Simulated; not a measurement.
# Magnetic state of CoO from several starts, part 2 of 2

Wanted: the moments of CoO and the energy of each order that was tried.

Plane-wave spin-polarised DFT; first run at PBEsol with U = 3.5 eV on Co d; each input names its own settings.

So far, largest site moment (μB): step 2 (run 1 (ferro +)) 2.59; step 3 (start 2: antiferro q=(0,1/2,1/2) +−) 2.58; step 4 (start 3: antiferro q=(0,0,1/2) +−) 2.52.

**5. Start 4: antiferro q=(1/2,1/2,1/2) +−**

Level of this step: PBEsol with U = 3.5 eV on Co d; plane-wave spin-polarised DFT, collinear, default PAW files, self-consistent single point.

To compare like with like, the orbital state of the lowest run so far is carried over.

This order needs a doubled cell of 4 atoms.

This run holds the same structure in another cell (a 2.996 → 5.992 Å, b 2.996 → 5.180 Å, c 5.992 → 5.180 Å, α 60.3 → 33.8°, β 60.3 → 30.2°, γ 60.3 → 30.2°).

Contents of input.yaml:

```yaml
crystal:
  lattice:
    - [3.010939089, 1.7383664936, 4.8798538124]
    - [0.0, 1.7383664936, 4.8798538124]
    - [1.5054695445, -0.8691832468, 4.8798538124]
  atoms:
    - { symbol: Co, position: [0.0, 0.0, 0.0], spin: 3.0 }
    - { symbol: Co, position: [0.5, 0.0, 0.0], spin: -3.0 }
    - { symbol: O, position: [0.75, 0.5, 0.5] }
    - { symbol: O, position: [0.25, 0.5, 0.5] }
magnetization:
  spin_polarized: true
kpoints:
  mp_grid: { grid: [5, 10, 10] }
hamiltonian:
  xc: pbesol
  hubbard:
    occupation_matrices:
      a0_more:
        matrix:
          - [0.998, 0.0, 0.0001, 0.0002, 0.0]
          - [0.0, 0.9931, 0.0, 0.0, -0.0021]
          - [0.0001, 0.0, 0.9936, -0.0022, 0.0]
          - [0.0002, 0.0, -0.0022, 0.9947, 0.0]
          - [0.0, -0.0021, 0.0, 0.0, 0.9955]
      a0_less:
        matrix:
          - [0.0542, 0.0, -0.0175, 0.0187, 0.0]
          - [0.0, 0.5943, 0.0, 0.0, -0.4106]
          - [-0.0175, 0.0, 0.5893, -0.4112, 0.0]
          - [0.0187, 0.0, -0.4112, 0.5668, 0.0]
          - [0.0, -0.4106, 0.0, 0.0, 0.565]
    sites:
      - { site: 0, l: d, u_eff: 3.5, starting_ns: [{ spin: up, occupation_matrix: a0_more }, { spin: down, occupation_matrix: a0_less }] }
      - { site: 1, l: d, u_eff: 3.5, starting_ns: [{ spin: up, occupation_matrix: a0_less }, { spin: down, occupation_matrix: a0_more }] }
    projectors: ortho-atomic
scf:
  occupations: { method: fermi_dirac, width: 0.05 }
  lower_state_search: "off"
checkpoint:
  write: ground.run
  compress: false
  write_wavefunctions: false
  write_every: 100000
```

Launch:

```bash
$ dft run input.yaml --threads 4 --pin off --max-ram 8192MiB --backend cpu --events-out ev --progress --plain --runs-dir out
```

Numbers of over 12 decimals in the logs are rounded to 6 here.

Log:

```text
Warning: crystal.symmetry: narrowed to the stabiliser of the occupation matrices — unitary ops 12 → 4, anti-unitary 12 → 4; lowered by the specified shells (site 0, l: d), (site 1, l: d); largest admitted image defect 4.4e-16, smallest excluded 2.8e-2 — at a splitting's scale: the group the occupation matrices' own texture admits
[...]
Crystal: 4 atoms, lattice volume = 38.313 Å³
[...]
Free energy (F): -11302.929273 eV
[...]
Internal energy: -11302.929273 eV  (E = F + TS)
E sigma→0 (E₀):  -11302.929273 eV
Fermi energy:    14.030350 eV
[...]
--- Specified on-site occupations, and those of the state reported ---
  electrons in the specified blocks: 14.6890 specified, 14.6960 found
[...]
Occupation matrices written to <dir>
[key lines of the parts left out:]
SCF converged after 16 iterations
Magnetization: 0.0000 μB (23.0000 up, 23.0000 down)
```

Wall time 4.2 s (4 threads of Arm Neoverse V1, shared host); peak memory 0.53 GiB; 16 s of CPU time.

The run ends antiferromagnetic, with moments up to 2.52 μB, 52.2 meV an atom below the first run in free energy.

**6. Start 5: antiferro q=(0,0,1/2) +−**

An open shell under U can end in several orbital states, so this order is run again from the occupation matrices of the lowest run so far.

Contents of input.yaml:

```yaml
crystal:
  lattice:
    - [1.5054695445, 0.8691832468, 2.4399269062]
    - [-1.5054695445, 0.8691832468, 2.4399269062]
    - [0.0, -3.4767329872, 4.8798538124]
  atoms:
    - { symbol: Co, position: [0.0, 0.0, 0.0], spin: 3.0 }
    - { symbol: Co, position: [0.0, 0.0, 0.5], spin: -3.0 }
    - { symbol: O, position: [0.5, 0.5, 0.25] }
    - { symbol: O, position: [0.5, 0.5, 0.75] }
magnetization:
  spin_polarized: true
kpoints:
  mp_grid: { grid: [10, 10, 5] }
hamiltonian:
  xc: pbesol
  hubbard:
    occupation_matrices:
      a0_more:
        matrix:
          - [0.998, 0.0, 0.0, 0.0, 0.0]
          - [0.0, 0.9938, 0.0, 0.0, -0.0023]
          - [0.0, 0.0, 0.9938, -0.0023, 0.0]
          - [0.0, 0.0, -0.0023, 0.9945, 0.0]
          - [0.0, -0.0023, 0.0, 0.0, 0.9945]
      a0_less:
        matrix:
          - [0.057, 0.0, 0.0, 0.0, 0.0]
          - [0.0, 0.5949, 0.0, 0.0, -0.4112]
          - [0.0, 0.0, 0.5947, -0.4112, 0.0]
          - [0.0, 0.0, -0.4112, 0.563, 0.0]
          - [0.0, -0.4112, 0.0, 0.0, 0.5629]
    sites:
      - { site: 0, l: d, u_eff: 3.5, starting_ns: [{ spin: up, occupation_matrix: a0_more }, { spin: down, occupation_matrix: a0_less }] }
      - { site: 1, l: d, u_eff: 3.5, starting_ns: [{ spin: up, occupation_matrix: a0_less }, { spin: down, occupation_matrix: a0_more }] }
    projectors: ortho-atomic
scf:
  occupations: { method: fermi_dirac, width: 0.05 }
  lower_state_search: "off"
checkpoint:
  write: ground.run
  compress: false
  write_wavefunctions: false
  write_every: 100000
```

Log:

```text
[...]
Crystal: 4 atoms, lattice volume = 38.313 Å³
Basis set: ecut = 420 eV, 707 PW (Γ)
Bands: 32, of which v1, the nominal top of the filled ones, is band 23 counted from 1 (22 counted from 0)
Symmetry: 4 space group operations
[...]
k-points: 141 of 500
[...]
Starting moments: Σ|m| = 6 μB on 2 of 4 sites
[...]
Free energy (F): -11302.909036 eV
[...]
Internal energy: -11302.909036 eV  (E = F + TS)
E sigma→0 (E₀):  -11302.909036 eV
Fermi energy:    13.992045 eV
[...]
--- Specified on-site occupations, and those of the state reported ---
  electrons in the specified blocks: 14.6942 specified, 14.6911 found
[...]
Occupation matrices written to <dir>
[key lines of the parts left out:]
SCF converged after 19 iterations
Magnetization: -0.0000 μB (23.0000 up, 23.0000 down)
```

Run time: 9.1 s. Hardware: 4 threads; peak memory 0.57 GiB; 35 s of CPU time.

The run ends antiferromagnetic, with moments up to 2.52 μB, 47.2 meV an atom below the first run in free energy.

It ends on the same state as the earlier run of this order.

**7. Run 6 (ferro +)**

An open shell under U can end in several orbital states, so this order is run again from the occupation matrices of the lowest run so far.

Edit input.yaml of step 6 so:

```diff
@@ -4,8 +4,6 @@
     - [-1.5054695445, 0.8691832468, 2.4399269062]
-    - [0.0, -3.4767329872, 4.8798538124]
+    - [0.0, -1.7383664936, 2.4399269062]
   atoms:
     - { symbol: Co, position: [0.0, 0.0, 0.0], spin: 3.0 }
-    - { symbol: Co, position: [0.0, 0.0, 0.5], spin: -3.0 }
-    - { symbol: O, position: [0.5, 0.5, 0.25] }
-    - { symbol: O, position: [0.5, 0.5, 0.75] }
+    - { symbol: O, position: [0.5, 0.5, 0.5] }
 magnetization:
@@ -13,3 +11,3 @@
 kpoints:
-  mp_grid: { grid: [10, 10, 5] }
+  mp_grid: { grid: [10, 10, 10] }
 hamiltonian:
@@ -34,3 +32,2 @@
       - { site: 0, l: d, u_eff: 3.5, starting_ns: [{ spin: up, occupation_matrix: a0_more }, { spin: down, occupation_matrix: a0_less }] }
-      - { site: 1, l: d, u_eff: 3.5, starting_ns: [{ spin: up, occupation_matrix: a0_less }, { spin: down, occupation_matrix: a0_more }] }
     projectors: ortho-atomic
```

Log:

```text
[...]
Crystal: 2 atoms, lattice volume = 19.156 Å³
Basis set: ecut = 420 eV, 339 PW (Γ)
Bands: 17, of which v1, the nominal top of the filled ones, is band 12 counted from 1 (11 counted from 0)
Symmetry: 4 space group operations
k-points: 282 of 1000
[...]
Starting moments: Σ|m| = 3 μB on 1 of 2 sites
[...]
Free energy (F): -5651.360158 eV
[...]
Internal energy: -5651.360158 eV  (E = F + TS)
E sigma→0 (E₀):  -5651.360158 eV
Entropy (-TS):   -0.000000 eV (-0.000 meV/atom)
Fermi energy:    14.163274 eV
[...]
--- Specified on-site occupations, and those of the state reported ---
  electrons in the specified blocks: 7.3471 specified, 7.3126 found
[...]
Occupation matrices written to <dir>
[key lines of the parts left out:]
SCF converged after 12 iterations
Magnetization: 3.0000 μB (13.0000 up, 10.0000 down)
```

It took 3.9 s on 4 threads; peak memory 0.43 GiB; 14 s of CPU time.

The run ends ferromagnetic, with moments up to 2.59 μB.

It ends on the same state as the earlier run of this order.

**8. Start 7: antiferro q=(0,1/2,1/2) +−**

An open shell under U can end in several orbital states, so this order is run again from the occupation matrices of the lowest run so far.

Edit input.yaml of step 7 so:

```diff
@@ -3,6 +3,8 @@
     - [1.5054695445, 0.8691832468, 2.4399269062]
-    - [-1.5054695445, 0.8691832468, 2.4399269062]
-    - [0.0, -1.7383664936, 2.4399269062]
+    - [-3.010939089, 1.7383664936, 4.8798538124]
+    - [-1.5054695445, -0.8691832468, 4.8798538124]
   atoms:
     - { symbol: Co, position: [0.0, 0.0, 0.0], spin: 3.0 }
+    - { symbol: Co, position: [0.0, 0.5, 0.0], spin: -3.0 }
+    - { symbol: O, position: [0.5, 0.0, 0.5] }
     - { symbol: O, position: [0.5, 0.5, 0.5] }
@@ -11,3 +13,3 @@
 kpoints:
-  mp_grid: { grid: [10, 10, 10] }
+  mp_grid: { grid: [10, 5, 10] }
 hamiltonian:
@@ -32,2 +34,3 @@
       - { site: 0, l: d, u_eff: 3.5, starting_ns: [{ spin: up, occupation_matrix: a0_more }, { spin: down, occupation_matrix: a0_less }] }
+      - { site: 1, l: d, u_eff: 3.5, starting_ns: [{ spin: up, occupation_matrix: a0_less }, { spin: down, occupation_matrix: a0_more }] }
     projectors: ortho-atomic
```

Log:

```text
[...]
Crystal: 4 atoms, lattice volume = 38.313 Å³
Basis set: ecut = 420 eV, 723 PW (Γ), FFT grids on a1, a2−a3, −a1+a3
Bands: 32, of which v1, the nominal top of the filled ones, is band 23 counted from 1 (22 counted from 0)
Symmetry: 2 space group operations
k-points: 252 of 500
[...]
Starting moments: Σ|m| = 6 μB on 2 of 4 sites
[...]
Free energy (F): -11302.680739 eV
[...]
Internal energy: -11302.680739 eV  (E = F + TS)
E sigma→0 (E₀):  -11302.680739 eV
Entropy (-TS):   -0.000000 eV (-0.000 meV/atom)
Fermi energy:    14.358627 eV
[...]
--- Specified on-site occupations, and those of the state reported ---
  electrons in the specified blocks: 14.6942 specified, 14.6152 found
[...]
Occupation matrices written to <dir>
[key lines of the parts left out:]
SCF converged after 14 iterations
Magnetization: 0.0000 μB (23.0000 up, 23.0000 down)
```

Wall time 6.8 s (4 threads); peak memory 0.69 GiB.

The run ends antiferromagnetic, with moments up to 2.58 μB, 9.89 meV an atom above the first run in free energy.

It ends on the same state as the earlier run of this order.

**9. The states side by side**

Lowest of the starts tried; no proof of the ground state. Ranking, by row:

```csv
typed order,final state,order kept,energy over the lowest (meV an atom),energy (meV a magnetic atom),largest moment (μB),net moment (μB a cell),atoms
"antiferro q=(1/2,1/2,1/2) +-",antiferromagnetic,yes,0,0,2.516,0,4
"antiferro q=(0,0,1/2) +-",antiferromagnetic,yes,5.059,10.12,2.519,0,4
ferro +,ferromagnetic,yes,52.24,104.5,2.592,3,2
"antiferro q=(0,1/2,1/2) +-",antiferromagnetic,yes,62.13,124.3,2.584,0,4
```

**10. Check by the couplings**

Couplings from a run on the lowest state (constrained moments), the nearest shells, then any above a tenth of the largest J:

```csv
pair,distance (Å),mean J (meV),range within the shell (meV)
Co–Co,3.00,0.389,0
Co–Co,3.01,1.94,0
Co–Co,4.25,-7.70,0
Co–Co,5.18,0.0335,0
Co–Co,5.21,0.00788,0
Co–Co,5.22,0.0110,0
Co–Co,5.99,-0.122,0
Co–Co,6.02,-0.118,0
```

With E = −Σ J e·e over ordered pairs, summed pair by pair out to 9.48 Å, the orders cost (meV a magnetic atom):

```csv
typed order,self-consistent,from the couplings
"antiferro q=(1/2,1/2,1/2) +-",0.0,0.0
"antiferro q=(0,0,1/2) +-",10.1,11.9
ferro +,104.5,88.2
"antiferro q=(0,1/2,1/2) +-",124.3,105.7
```

**11. Summary of results**

| Quantity | Value |
| --- | --- |
| lowest state found | antiferromagnetic (typed antiferro q=(1/2,1/2,1/2) +−) |
| largest site moment in that state | 2.52 μB |
| net moment a cell in that state | 0 μB |
| next state | antiferromagnetic, 10.1 meV a magnetic atom higher |

**Reading.** Of the runs that finished, the antiferromagnetic state from the start «antiferro q=(1/2,1/2,1/2) +−» lies lowest, with moments up to 2.52 μB, 10 meV a magnetic atom below the next, another antiferromagnetic state. The moments on Co change by no more than 3 % between the orders, so they keep their size. The couplings rank the orders as the self-consistent runs do; the largest miss is 18.5 meV, on an order at 124 meV.

What this leaves open: Only 4 distinct collinear end states were compared; further patterns, canted and longer-period orders are not in the ranking. The cell is a computed entry of a database, at its computed volume; whether it is the phase that this substance takes at low temperature was not checked, so the results belong to this structure alone. The program's own search for lower states was off in the run that this rests on.

[Logs and program files are shortened in this print: banners, set-up blocks, solver, clock and traceback lines can be left out without a mark of their own.]

[Logs are printed without paths, hosts, clocks, repeated set-up lines and the standing remarks that a program may print on its own settings, such as how far it seeks lower states.]

[Hosts, paths, dates, database ids (printed as entryN), source tags and the programs' standing remarks are cut or masked in the printed files.]

[Where a cell is said to come from a database of computed structures, the database is the Materials Project.]
